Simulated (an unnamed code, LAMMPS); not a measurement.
# Settings and their price: amorphous poly(p-phenylene) (as short chains C38H30) at 300 K (204 atoms)

Density of this cell: 1.14 g/cm³. The cell holds 204 atoms: 114 C and 90 H. Cell: a = 12.860 Å, b = 12.860 Å, c = 12.860 Å, α = 90.0°, β = 90.0°, γ = 90.0°. 3 poly(p-phenylene) chains of 6 units with methyl end groups placed at random, at 1.14 g/cm³; overlaps pushed apart, then 20 ps at 800 K with MMFF94 bonds, angles, torsions, charges and radii (Halgren, J. Comput. Chem. 17, 490 (1996)) in harmonic and 12-6 forms. Snapshot after 30 ps at 300 K and fixed volume.

Geometry: as built.

Reference run: Kohn-Sham DFT, PBE+D3(BJ), PAW (set soft_2), plane waves (unnamed code), cutoff 420 eV, Γ point, fixed occupations.

```
r.m.s. force component                           : 1.011 eV/Å
pressure                                         : 4.421 GPa
gap (highest filled to lowest empty level) : 2.739 eV
SCF cycles                                       : 9
time                                             : 14 s on 8 threads of Intel Xeon Platinum 8488C (Sapphire Rapids), shared host
```

Variants, in no order:
A. norm-conserving potentials (1116 eV)
B. cutoff 500 eV
C. functional LDA (no dispersion)
D. functional HSE06+D3(BJ)

Q: Order the variants from the smallest to the largest r.m.s. change of the forces.

B, A, D, C.

| variant | Δ force, r.m.s. (meV/Å) | share of r.m.s. force (%) |
| --- | --- | --- |
| B. cutoff 500 eV | 3.53 | 0.350 |
| A. norm-conserving potentials (1116 eV) | 8.36 | 0.827 |
| D. functional HSE06+D3(BJ) | 147 | 14.5 |
| C. functional LDA (no dispersion) | 246 | 24.3 |

[Logs are printed without paths, hosts, clocks, repeated set-up lines and the standing remarks that a program may print on its own settings, such as how far it seeks lower states.]

[Hosts, paths, dates, database ids (printed as entryN), source tags and the programs' standing remarks are cut or masked in the printed files.]

[The MMFF94 radii named for the starting cell were scaled by 0.96; in molecules described by MMFF94, hydrogen bound to N, O or S took a small fixed 12-6 site in their place.]
